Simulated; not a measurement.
Planning a run of the program on LuAlO3 (Pnma). The input:

```yaml
crystal:
  lattice:
    - [5.361787, 0.0, 0.0]
    - [0.0, 7.36044, 0.0]
    - [0.0, 0.0, 5.119996]
  atoms:
    - { symbol: Lu, position: [0.936424, 0.75, 0.017124] }
    - { symbol: Lu, position: [0.436424, 0.75, 0.482876] }
    - { symbol: Lu, position: [0.563576, 0.25, 0.517124] }
    - { symbol: Lu, position: [0.063576, 0.25, 0.982876] }
    - { symbol: Al, position: [0.5, 0.0, 0.0] }
    - { symbol: Al, position: [0.5, 0.5, 0.0] }
    - { symbol: Al, position: [0.0, 0.0, 0.5] }
    - { symbol: Al, position: [0.0, 0.5, 0.5] }
    - { symbol: O, position: [0.46717, 0.25, 0.102102] }
    - { symbol: O, position: [0.200364, 0.552919, 0.198775] }
    - { symbol: O, position: [0.200364, 0.947081, 0.198775] }
    - { symbol: O, position: [0.700364, 0.947081, 0.301225] }
    - { symbol: O, position: [0.700364, 0.552919, 0.301225] }
    - { symbol: O, position: [0.96717, 0.25, 0.397898] }
    - { symbol: O, position: [0.03283, 0.75, 0.602102] }
    - { symbol: O, position: [0.299636, 0.052919, 0.698775] }
    - { symbol: O, position: [0.299636, 0.447081, 0.698775] }
    - { symbol: O, position: [0.799636, 0.052919, 0.801225] }
    - { symbol: O, position: [0.799636, 0.447081, 0.801225] }
    - { symbol: O, position: [0.53283, 0.75, 0.897898] }
kpoints:
  mp_grid: { grid: [4, 4, 4] }
hamiltonian:
  xc: lda
scf:
  occupations: { method: fixed }
  n_extra_bands: 138
output:
  optics: { e_range: [0, 25], de: 0.1, sigma: 0.2 }
```

```sh
dft run input.yaml --threads 24 --pin off --max-ram 82944MiB --backend cuda --events-out ev --progress --plain --runs-dir out --devices 1 --max-vram 78GiB
```

**Question.** How long will it take on 1 × NVIDIA GB200 (shared by 2 runs) with 24 threads of Arm Neoverse V2, shared host, and how much memory?

It took 16 s; on shared hardware allow 8.2 s to 33 s. Peak host memory was 5.7 GiB.

[Paths, hosts, dates, memory and timing lines, banners, echoed tables and standing remarks are left out of the program output.]

[Logs are printed without paths, hosts, clocks, repeated set-up lines and the standing remarks that a program may print on its own settings, such as how far it seeks lower states.]

[Runs of the session that timed out or met a known fault of the program may be left out.]

[Cells called generated may have been cut or substituted from an entry of the Crystallography Open Database or the Materials Project.]

[Hosts, paths, dates, database ids (printed as entryN), source tags and the programs' standing remarks are cut or masked in the printed files.]
